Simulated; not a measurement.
# O: band edges against volume, part 3 of 4

Wanted: the band edges of O over a range of volumes. The cell was relaxed beforehand at this level; its volume lies 1.9 % under that of the starting entry.

DFT LDA, scalar-relativistic, plane waves, PAW.

So far, gap on the ground-state mesh (eV): step 2 (tighter thresholds) 0.871; step 5 (effective masses, V/V0 1.06) 0.984; step 8 (curvature at the band edges, V/V0 1.03) 0.926.

### Step 9. Another volume, V/V0 0.97

The next volume of the series.

The cell differs from the one that the last finished run ended in (a 4.041 → 3.948 Å, b 3.965 → 3.873 Å, c 2.949 → 2.914 Å).

input.yaml

```yaml
crystal:
  lattice:
    - [3.94755025, 0.0, -0.0436152503]
    - [0.0, 3.8733318712, 0.0]
    - [-1.0389732234, 0.0, 2.7223508491]
  atoms:
    - { symbol: O, position: [0.338755041, 0.6851536948, 0.6698548856] }
    - { symbol: O, position: [0.661244959, 0.6851536948, 0.8301451144] }
    - { symbol: O, position: [0.661244959, 0.3148463052, 0.3301451144] }
    - { symbol: O, position: [0.338755041, 0.3148463052, 0.1698548856] }
kpoints:
  mp_grid: { grid: [8, 8, 10] }
hamiltonian:
  xc: lda
scf:
  occupations: { method: gaussian, width: 0.02 }
output:
  forces: true
  stress: true
  eigenvalues: true
relax:
  adjacent_minimum: "off"
  f_tol: 0.001
  max_steps: 60
  cell: { stress_tol: 0.02, fix: [volume] }
```

Started as:

```
$ dft run input.yaml --threads 4 --pin off --max-ram 8192MiB --backend cpu --events-out ev --progress --plain --runs-dir out
```

Numbers of over 12 decimals in the logs are rounded to 6 here.

What it wrote:

```text
[...]
Crystal: 4 atoms, lattice volume = 41.450 Å³
Basis set: ecut = 420 eV, 813 PW (Γ)
Bands: 16, of which v1, the nominal top of the filled ones, is band 12 counted from 1 (11 counted from 0)
Symmetry: 4 space group operations
[...]
k-points: 210 of 640
[...]
cell:  # Å, volume = 41.4497 Å³
    - [3.941432, 4.001187008499326e-18, -0.061636]
    - [3.869583819490725e-18, 3.856673, -5.102540673147501e-18]
    - [-1.049560, -4.624261618644631e-18, 2.743221]
  atoms:
    - { symbol: O, position: [0.336554, 0.687903, 0.668421] }
    - { symbol: O, position: [0.663446, 0.687903, 0.831579] }
    - { symbol: O, position: [0.663446, 0.312097, 0.331579] }
    - { symbol: O, position: [0.336554, 0.312097, 0.168421] }
[key lines of the parts left out:]
SCF converged after 4 iterations
Free energy (F): -2210.856309 eV
Fermi energy:    3.139408 eV
P = ⅓ Tr σ = 0.5747 GPa (5.747 kbar)
```

Wall time 25 s (4 threads of Arm Neoverse V1, shared host); peak memory 0.41 GiB.

Relaxation path:

| step | energy less that of the first step (eV) | largest force component (eV/Å) | pressure (GPa) | volume (Å³) |
| --- | --- | --- | --- | --- |
| 1 | 0.0000 | 0.8622 | 4.29 | 41.45 |
| 2 | -0.0129 | 0.2438 | 1.80 | 41.45 |
| 3 | -0.0143 | 0.0072 | 0.73 | 41.45 |
| 4 | -0.0143 | 0.0007 | 0.68 | 41.45 |
| 5* | -0.0140 | 0.0009 | 0.69 | 41.45 |
| 6 | -0.0136 | 0.0060 | 0.58 | 41.45 |
| 7 | -0.0136 | 0.0096 | 0.59 | 41.45 |
| 8 | -0.0136 | 0.0004 | 0.58 | 41.45 |
| 9* | -0.0144 | 0.0005 | 0.60 | 41.45 |
| 10 | -0.0143 | 0.0002 | 0.58 | 41.45 |
| 11* | -0.0144 | 0.0001 | 0.58 | 41.45 |
| 12 | -0.0144 | 0.0001 | 0.57 | 41.45 |
| 13* | -0.0144 | 0.0001 | 0.57 | 41.45 |

Relaxation steps marked * repeat the geometry before them on a plane-wave basis chosen anew for their cell, so energy and pressure can jump there. Relaxation step 7 was tried and not accepted.

The run keeps the 4 symmetry operations that it works with, so distortions that break them were not tested.

| cell as run | before | after | change |
| --- | --- | --- | --- |
| a (Å) | 3.948 | 3.942 | -0.1 % |
| b (Å) | 3.873 | 3.857 | -0.4 % |
| c (Å) | 2.914 | 2.937 | +0.8 % |
| β (°) | 111.52 | 111.83 | +0.3 % |
| volume (Å³/atom) | 10.36 | 10.36 | +0.0 % |

The atoms that moved most (Å, as changes of fractional coordinates times the final cell):

| atom | dx | dy | dz | length |
| --- | --- | --- | --- | --- |
| O3 | 0.007 | -0.011 | 0.004 | 0.013 |
| O4 | -0.007 | -0.011 | -0.004 | 0.013 |
| O1 | -0.007 | 0.011 | -0.004 | 0.013 |
| O2 | 0.007 | 0.011 | 0.004 | 0.013 |

The relaxation ends with a largest force component of 1.1e-4 eV/Å.

### Step 10. Bands over the whole zone, band mesh 10×10×12, V/V0 0.97

input.yaml

```yaml
crystal:
  lattice:
    - [3.9414317096, 0.0, -0.0616356974]
    - [0.0, 3.8566729399, 0.0]
    - [-1.049559724, 0.0, 2.7432205358]
  atoms:
    - { symbol: O, position: [0.3365543383, 0.6879030919, 0.6684205483] }
    - { symbol: O, position: [0.6634456617, 0.6879030919, 0.8315794517] }
    - { symbol: O, position: [0.6634456617, 0.3120969081, 0.3315794517] }
    - { symbol: O, position: [0.3365543383, 0.3120969081, 0.1684205483] }
kpoints:
  mp_grid: { grid: [8, 8, 10] }
  band_path:
    path:
      - [0.0, 0.0, 0.0]
      - [0.0, 0.5, 0.0]
      - [0.0, 0.5, 0.5]
      - [0.0, 0.0, 0.5]
      - [0.0, 0.0, 0.0]
      - [-0.5, 0.0, 0.5]
      - [-0.5, 0.5, 0.5]
      - [0.0, 0.5, 0.0]
      - [-0.5, 0.5, 0.0]
      - [-0.5, 0.0, 0.0]
      - [0.0, 0.0, 0.0]
    npoints: 8
hamiltonian:
  xc: lda
scf:
  occupations: { method: gaussian, width: 0.01 }
  n_extra_bands: 10
output:
  eigenvalues: true
  boltztrap: { nscf_kmesh: [10, 10, 12] }
checkpoint:
  read: start.run
  write: ck
  compress: false
  write_wavefunctions: false
  write_every: 100000
```

What it wrote:

```text
[...]
Crystal: 4 atoms, lattice volume = 41.450 Å³
Basis set: ecut = 420 eV, 813 PW (Γ)
Bands: 22, of which v1, the nominal top of the filled ones, is band 12 counted from 1 (11 counted from 0)
Symmetry: 4 space group operations
[...]
k-points: 210 of 640
[...]
--- Band table (eV; the first three rows and the last of 210) ---
  k-point 0: bands = [... 8 lower, -1.9285, -1.8369, 1.9969, 2.0144, 4.7265, 4.7596, 12.0027, 14.2638, ... 6 higher]
  k-point 1: bands = [... 8 lower, -2.0386, -1.8089, 1.9204, 1.9919, 4.6819, 4.7585, 12.1954, 14.1460, ... 6 higher]
  k-point 2: bands = [... 8 lower, -2.2949, -1.7986, 1.7268, 1.9645, 4.5004, 4.7881, 12.5909, 14.0358, ... 6 higher]
  k-point 209: bands = [... 8 lower, -1.5478, -1.5478, 0.9635, 0.9635, 5.1721, 5.1721, 12.9110, 12.9110, ... 6 higher]
[key lines of the parts left out:]
SCF converged after 2 iterations
Free energy (F): -2210.856309 eV
Fermi energy:    3.139407 eV
```

Elapsed: 4.9 s, on 4 threads; peak memory 0.4 GiB.

### Step 11. Curvature at the band edges, V/V0 0.97

input.yaml, the sections that differ from step 10:

```yaml
kpoints:
  mp_grid: { grid: [8, 8, 10] }
output:
  eigenvalues: true
  eigenstates:
    kpoints:
      - [-0.5, -0.5, 0.0]
      - [-0.494981613, -0.5, -0.001336341]
      - [-0.5, -0.495089532, 0.0]
      - [-0.500078477, -0.5, 0.003492777]
      - [-0.496451465, -0.496527774, -0.000944936]
      - [-0.496451465, -0.503472226, -0.000944936]
      - [-0.496506956, -0.5, 0.00152483]
      - [-0.496395973, -0.5, -0.003414702]
      [... 204 more points cut here ...]
# crystal, hamiltonian, scf, checkpoint: as in step 10
```

What it wrote:

```text
[...]
Crystal: 4 atoms, lattice volume = 41.450 Å³
Basis set: ecut = 420 eV, 813 PW (Γ)
Bands: 22, of which v1, the nominal top of the filled ones, is band 12 counted from 1 (11 counted from 0)
Symmetry: 4 space group operations
[...]
k-points: 210 of 640
[...]
--- Band table (eV; the first three rows and the last of 210) ---
  k-point 0: bands = [... 8 lower, -1.9285, -1.8369, 1.9969, 2.0144, 4.7265, 4.7596, 12.0027, 14.2638, ... 6 higher]
  k-point 1: bands = [... 8 lower, -2.0386, -1.8089, 1.9204, 1.9919, 4.6819, 4.7585, 12.1954, 14.1460, ... 6 higher]
  k-point 2: bands = [... 8 lower, -2.2949, -1.7986, 1.7268, 1.9645, 4.5004, 4.7881, 12.5909, 14.0358, ... 6 higher]
  k-point 209: bands = [... 8 lower, -1.5478, -1.5478, 0.9635, 0.9635, 5.1721, 5.1721, 12.9110, 12.9110, ... 6 higher]
[key lines of the parts left out:]
SCF converged after 2 iterations
Free energy (F): -2210.856309 eV
Fermi energy:    3.139407 eV
```

Run time: 3.5 s. Hardware: 4 threads; peak memory 0.4 GiB; 13 s of CPU time.

Principal masses from central differences at 0.008 and 0.03 1/Å; none where several bands meet, where no mass tensor could be fitted or where the gap at the point is too small for a parabola. Band extrema:

| band | point | k1 | k2 | k3 | valleys in the zone | degeneracy | E - E_VBM (eV) | direct gap there (eV) | m1 (m_e) | m2 (m_e) | m3 (m_e) | DOS mass of one valley (m_e) | conductivity mass (m_e) | non-parabolicity (1/eV) |
| --- | --- | --- | --- | --- | --- | --- | --- | --- | --- | --- | --- | --- | --- | --- |
| conduction | C | -0.5 | -0.5 | 0 | 1 | 1 | 0.8151 | 0.9303 | 0.265 | 0.395 | 2.94 | 0.675 | 0.451 | - |
| conduction | (-0.7,0,0.4) | 0.3022 | 0 | 0.3978 | 2 | 1 | 1.355 | 2.393 | 1.39 | 1.46 | 3.2 | 1.87 | 1.75 | - |
| valence | Z | 0 | -0.5 | 0 | 1 | 1 | 0 | 1.155 | 0.784 | 0.896 | 3.95 | 1.41 | 1.13 | - |
| valence | C | -0.5 | -0.5 | 0 | 1 | 1 | -0.1152 | 0.9303 | 0.257 | 2.56 | 4.64 | 1.45 | 0.666 | - |

At V/V0 = 0.97 the gap is 0.82 eV, from Z to C, against 0.93 eV (Z to C) at 1.03.

### Step 12. Another volume, V/V0 0.94

The next volume of the series.

The cell differs from the one that the last finished run ended in (a 3.942 → 3.907 Å, b 3.857 → 3.833 Å, c 2.937 → 2.884 Å, β 111.8 → 111.5°).

input.yaml

```yaml
crystal:
  lattice:
    - [3.9064269443, 0.0, -0.0431608917]
    - [0.0, 3.8329817299, 0.0]
    - [-1.0281497985, 0.0, 2.6939909654]
  atoms:
    - { symbol: O, position: [0.338755041, 0.6851536948, 0.6698548856] }
    - { symbol: O, position: [0.661244959, 0.6851536948, 0.8301451144] }
    - { symbol: O, position: [0.661244959, 0.3148463052, 0.3301451144] }
    - { symbol: O, position: [0.338755041, 0.3148463052, 0.1698548856] }
kpoints:
  mp_grid: { grid: [8, 8, 10] }
hamiltonian:
  xc: lda
scf:
  occupations: { method: gaussian, width: 0.02 }
output:
  forces: true
  stress: true
  eigenvalues: true
relax:
  adjacent_minimum: "off"
  f_tol: 0.001
  max_steps: 60
  cell: { stress_tol: 0.02, fix: [volume] }
```

What it wrote:

```text
[...]
Crystal: 4 atoms, lattice volume = 40.168 Å³
Basis set: ecut = 420 eV, 793 PW (Γ)
Bands: 16, of which v1, the nominal top of the filled ones, is band 12 counted from 1 (11 counted from 0)
Symmetry: 4 space group operations
[...]
k-points: 210 of 640
[...]
cell:  # Å, volume = 40.1677 Å³
    - [3.892069, 3.608398064699193e-18, -0.076045]
    - [3.6205610248017426e-18, 3.800610, 7.241122049603571e-18]
    - [-1.046586, 4.118213809825727e-18, 2.735910]
  atoms:
    - { symbol: O, position: [0.334290, 0.690706, 0.667316] }
    - { symbol: O, position: [0.665710, 0.690706, 0.832684] }
    - { symbol: O, position: [0.665710, 0.309294, 0.332684] }
    - { symbol: O, position: [0.334290, 0.309294, 0.167316] }
[key lines of the parts left out:]
SCF converged after 3 iterations
Free energy (F): -2210.848733 eV
Fermi energy:    3.453230 eV
P = ⅓ Tr σ = 1.3611 GPa (13.611 kbar)
```

Elapsed: 28 s, on 4 threads; peak memory 0.41 GiB.

Relaxation path:

| step | energy less that of the first step (eV) | largest force component (eV/Å) | pressure (GPa) | volume (Å³) |
| --- | --- | --- | --- | --- |
| 1 | 0.0000 | 1.8201 | 9.32 | 40.17 |
| 2 | -0.0537 | 0.4846 | 3.83 | 40.17 |
| 3 | -0.0595 | 0.0367 | 1.69 | 40.17 |
| 4 | -0.0595 | 0.0026 | 1.46 | 40.17 |
| 5 | -0.0595 | 0.0015 | 1.47 | 40.17 |
| 6 | -0.0595 | 0.0010 | 1.47 | 40.17 |
| 7* | -0.0602 | 0.0010 | 1.51 | 40.17 |
| 8 | -0.0601 | 0.0229 | 1.49 | 40.17 |
| 9 | -0.0600 | 0.0028 | 1.37 | 40.17 |
| 10 | -0.0600 | 0.0004 | 1.37 | 40.17 |
| 11* | -0.0607 | 0.0007 | 1.40 | 40.17 |
| 12 | -0.0606 | 0.0000 | 1.36 | 40.17 |
| 13* | -0.0607 | 0.0001 | 1.37 | 40.17 |
| 14 | -0.0607 | 0.0006 | 1.36 | 40.17 |
| 15* | -0.0607 | 0.0006 | 1.36 | 40.17 |

Relaxation steps marked * repeat the geometry before them on a plane-wave basis chosen anew for their cell, so energy and pressure can jump there.

Forces are held to the 4 operations that the run works with; a distortion that breaks them can't arise in this run.

| cell as run | before | after | change |
| --- | --- | --- | --- |
| a (Å) | 3.907 | 3.893 | -0.4 % |
| b (Å) | 3.833 | 3.801 | -0.8 % |
| c (Å) | 2.884 | 2.929 | +1.6 % |
| β (°) | 111.52 | 112.05 | +0.5 % |
| volume (Å³/atom) | 10.04 | 10.04 | +0.0 % |

The atoms that moved most (Å, as changes of fractional coordinates times the final cell):

| atom | dx | dy | dz | length |
| --- | --- | --- | --- | --- |
| O3 | 0.015 | -0.021 | 0.007 | 0.027 |
| O1 | -0.015 | 0.021 | -0.007 | 0.027 |
| O4 | -0.015 | -0.021 | -0.007 | 0.027 |
| O2 | 0.015 | 0.021 | 0.007 | 0.027 |

The relaxed structure:

```cif
data_structure
_symmetry_space_group_name_H-M 'P 1'
_symmetry_Int_Tables_number 1
_cell_length_a 3.8928
_cell_length_b 3.8006
_cell_length_c 2.9293
_cell_angle_alpha 90.000
_cell_angle_beta 112.053
_cell_angle_gamma 90.000
_cell_volume 40.17
loop_
_atom_site_label
_atom_site_type_symbol
_atom_site_fract_x
_atom_site_fract_y
_atom_site_fract_z
_atom_site_occupancy
O1 O 0.33429 0.69071 0.66732 1
O2 O 0.66571 0.69071 0.83268 1
O3 O 0.66571 0.30929 0.33268 1
O4 O 0.33429 0.30929 0.16732 1
```

The relaxation ends with a largest force component of 6.2e-4 eV/Å.

### Step 13. Band mesh and path, band mesh 10×10×12, V/V0 0.94

input.yaml

```yaml
crystal:
  lattice:
    - [3.8920694017, 0.0, -0.076044843]
    - [0.0, 3.8006098157, 0.0]
    - [-1.0465856009, 0.0, 2.7359096526]
  atoms:
    - { symbol: O, position: [0.3342902282, 0.6907064368, 0.6673155846] }
    - { symbol: O, position: [0.6657097718, 0.6907064368, 0.8326844154] }
    - { symbol: O, position: [0.6657097718, 0.3092935632, 0.3326844154] }
    - { symbol: O, position: [0.3342902282, 0.3092935632, 0.1673155846] }
kpoints:
  mp_grid: { grid: [8, 8, 10] }
  band_path:
    path:
      - [0.0, 0.0, 0.0]
      - [0.0, 0.5, 0.0]
      - [0.0, 0.5, 0.5]
      - [0.0, 0.0, 0.5]
      - [0.0, 0.0, 0.0]
      - [-0.5, 0.0, 0.5]
      - [-0.5, 0.5, 0.5]
      - [0.0, 0.5, 0.0]
      - [-0.5, 0.5, 0.0]
      - [-0.5, 0.0, 0.0]
      - [0.0, 0.0, 0.0]
    npoints: 8
hamiltonian:
  xc: lda
scf:
  occupations: { method: gaussian, width: 0.01 }
  n_extra_bands: 10
output:
  eigenvalues: true
  boltztrap: { nscf_kmesh: [10, 10, 12] }
checkpoint:
  read: start.run
  write: ck
  compress: false
  write_wavefunctions: false
  write_every: 100000
```

What it wrote:

```text
[...]
Crystal: 4 atoms, lattice volume = 40.168 Å³
Basis set: ecut = 420 eV, 781 PW (Γ)
Bands: 22, of which v1, the nominal top of the filled ones, is band 12 counted from 1 (11 counted from 0)
Symmetry: 4 space group operations
[...]
k-points: 210 of 640
[...]
--- Band table (eV; the first three rows and the last of 210) ---
  k-point 0: bands = [... 8 lower, -1.5895, -1.4765, 2.2825, 2.2896, 5.0793, 5.0804, 12.6060, 14.6202, ... 6 higher]
  k-point 1: bands = [... 8 lower, -1.7053, -1.4584, 2.1972, 2.2857, 4.9966, 5.1035, 12.8030, 14.5223, ... 6 higher]
  k-point 2: bands = [... 8 lower, -1.9771, -1.4719, 2.0259, 2.2662, 4.8061, 5.1111, 13.1790, 14.3963, ... 6 higher]
  k-point 209: bands = [... 8 lower, -1.1921, -1.1921, 1.2297, 1.2297, 5.5258, 5.5258, 13.2702, 13.2702, ... 6 higher]
[key lines of the parts left out:]
SCF converged after 2 iterations
Free energy (F): -2210.848733 eV
Fermi energy:    3.453229 eV
```

Run time: 4.9 s. Hardware: 4 threads; peak memory 0.4 GiB; 18 s of CPU time.

### Step 14. Effective masses, V/V0 0.94

input.yaml, the sections that differ from step 13:

```yaml
kpoints:
  mp_grid: { grid: [8, 8, 10] }
output:
  eigenvalues: true
  eigenstates:
    kpoints:
      - [-0.5, -0.5, 0.0]
      - [-0.495044463, -0.5, -0.001332554]
      - [-0.5, -0.495160913, 0.0]
      - [-0.500096823, -0.5, 0.003483468]
      - [-0.496495906, -0.496578249, -0.000942258]
      - [-0.496495906, -0.503421751, -0.000942258]
      - [-0.496564371, -0.5, 0.001520926]
      - [-0.496427442, -0.5, -0.003405442]
      [... 204 more points cut here ...]
# crystal, hamiltonian, scf, checkpoint: as in step 13
```

What it wrote:

```text
[...]
Crystal: 4 atoms, lattice volume = 40.168 Å³
Basis set: ecut = 420 eV, 781 PW (Γ)
Bands: 22, of which v1, the nominal top of the filled ones, is band 12 counted from 1 (11 counted from 0)
Symmetry: 4 space group operations
[...]
k-points: 210 of 640
[...]
--- Band table (eV; the first three rows and the last of 210) ---
  k-point 0: bands = [... 8 lower, -1.5895, -1.4765, 2.2825, 2.2896, 5.0793, 5.0804, 12.6060, 14.6202, ... 6 higher]
  k-point 1: bands = [... 8 lower, -1.7053, -1.4584, 2.1972, 2.2857, 4.9966, 5.1035, 12.8030, 14.5223, ... 6 higher]
  k-point 2: bands = [... 8 lower, -1.9771, -1.4719, 2.0259, 2.2662, 4.8061, 5.1111, 13.1790, 14.3963, ... 6 higher]
  k-point 209: bands = [... 8 lower, -1.1921, -1.1921, 1.2297, 1.2297, 5.5258, 5.5258, 13.2702, 13.2702, ... 6 higher]
[key lines of the parts left out:]
SCF converged after 2 iterations
Free energy (F): -2210.848733 eV
Fermi energy:    3.453229 eV
```

Elapsed: 3.4 s, on 4 threads; peak memory 0.4 GiB.

Principal masses from central differences at 0.008 and 0.03 1/Å; none where several bands meet, where no mass tensor could be fitted or where the gap at the point is too small for a parabola. Band extrema:

| band | point | k1 | k2 | k3 | valleys in the zone | degeneracy | E - E_VBM (eV) | direct gap there (eV) | m1 (m_e) | m2 (m_e) | m3 (m_e) | DOS mass of one valley (m_e) | conductivity mass (m_e) | non-parabolicity (1/eV) |
| --- | --- | --- | --- | --- | --- | --- | --- | --- | --- | --- | --- | --- | --- | --- |
| conduction | C | -0.5 | -0.5 | 0 | 1 | 1 | 0.7596 | 0.8684 | 0.241 | 0.354 | 2.51 | 0.598 | 0.407 | - |
| conduction | (-0.7,0,0.41) | 0.2973 | 0 | 0.4063 | 2 | 1 | 1.284 | 2.353 | 1.17 | 1.35 | 2.93 | 1.67 | 1.55 | - |
| valence | Z | 0 | -0.5 | 0 | 1 | 1 | 0 | 1.1 | 0.801 | 0.879 | 12.3 | 2.05 | 1.22 | - |
| valence | C | -0.5 | -0.5 | 0 | 1 | 1 | -0.1088 | 0.8684 | 0.229 | 2.63 | 5.62 | 1.5 | 0.609 | - |

At V/V0 = 0.94 the gap is 0.76 eV, from Z to C, against 0.82 eV (Z to C) at 0.97.

### Step 15. Another volume, V/V0 0.9

The next volume of the series.

The cell differs from the one that the last finished run ended in (a 3.893 → 3.850 Å, b 3.801 → 3.778 Å, c 2.929 → 2.842 Å, β 112.1 → 111.5°).

input.yaml

```yaml
crystal:
  lattice:
    - [3.8502115464, 0.0, -0.0425397854]
    - [0.0, 3.7778232446, 0.0]
    - [-1.0133542191, 0.0, 2.6552231153]
  atoms:
    - { symbol: O, position: [0.338755041, 0.6851536948, 0.6698548856] }
    - { symbol: O, position: [0.661244959, 0.6851536948, 0.8301451144] }
    - { symbol: O, position: [0.661244959, 0.3148463052, 0.3301451144] }
    - { symbol: O, position: [0.338755041, 0.3148463052, 0.1698548856] }
kpoints:
  mp_grid: { grid: [8, 8, 10] }
hamiltonian:
  xc: lda
scf:
  occupations: { method: gaussian, width: 0.02 }
output:
  forces: true
  stress: true
  eigenvalues: true
relax:
  adjacent_minimum: "off"
  f_tol: 0.001
  max_steps: 60
  cell: { stress_tol: 0.02, fix: [volume] }
```

What it wrote:

```text
[...]
Crystal: 4 atoms, lattice volume = 38.458 Å³
Basis set: ecut = 420 eV, 755 PW (Γ)
Bands: 16, of which v1, the nominal top of the filled ones, is band 12 counted from 1 (11 counted from 0)
Symmetry: 4 space group operations
[...]
k-points: 210 of 640
[...]
cell:  # Å, volume = 38.4585 Å³
    - [3.826445, 1.3003795491922815e-19, -0.094693]
    - [0, 3.726437, -1.1548257805129172e-17]
    - [-1.042318, -8.116632007453617e-18, 2.722930]
  atoms:
    - { symbol: O, position: [0.331188, 0.694523, 0.665680] }
    - { symbol: O, position: [0.668812, 0.694523, 0.834320] }
    - { symbol: O, position: [0.668812, 0.305477, 0.334320] }
    - { symbol: O, position: [0.331188, 0.305477, 0.165680] }
[key lines of the parts left out:]
SCF converged after 4 iterations
Free energy (F): -2210.827052 eV
Fermi energy:    3.912262 eV
P = ⅓ Tr σ = 2.8258 GPa (28.258 kbar)
```

Elapsed: 28 s, on 4 threads; peak memory 0.4 GiB; 1.8 min of CPU time.

The relaxation ends with a largest force component of 1.1e-4 eV/Å.

(Continued in part 4 of 4.)

[Launcher and loader lines and one remark on files are left out of these logs.]

[Logs are printed without paths, hosts, clocks, repeated set-up lines and the standing remarks that a program may print on its own settings, such as how far it seeks lower states.]

[Hosts, paths, dates, database ids (printed as entryN), source tags and the programs' standing remarks are cut or masked in the printed files.]
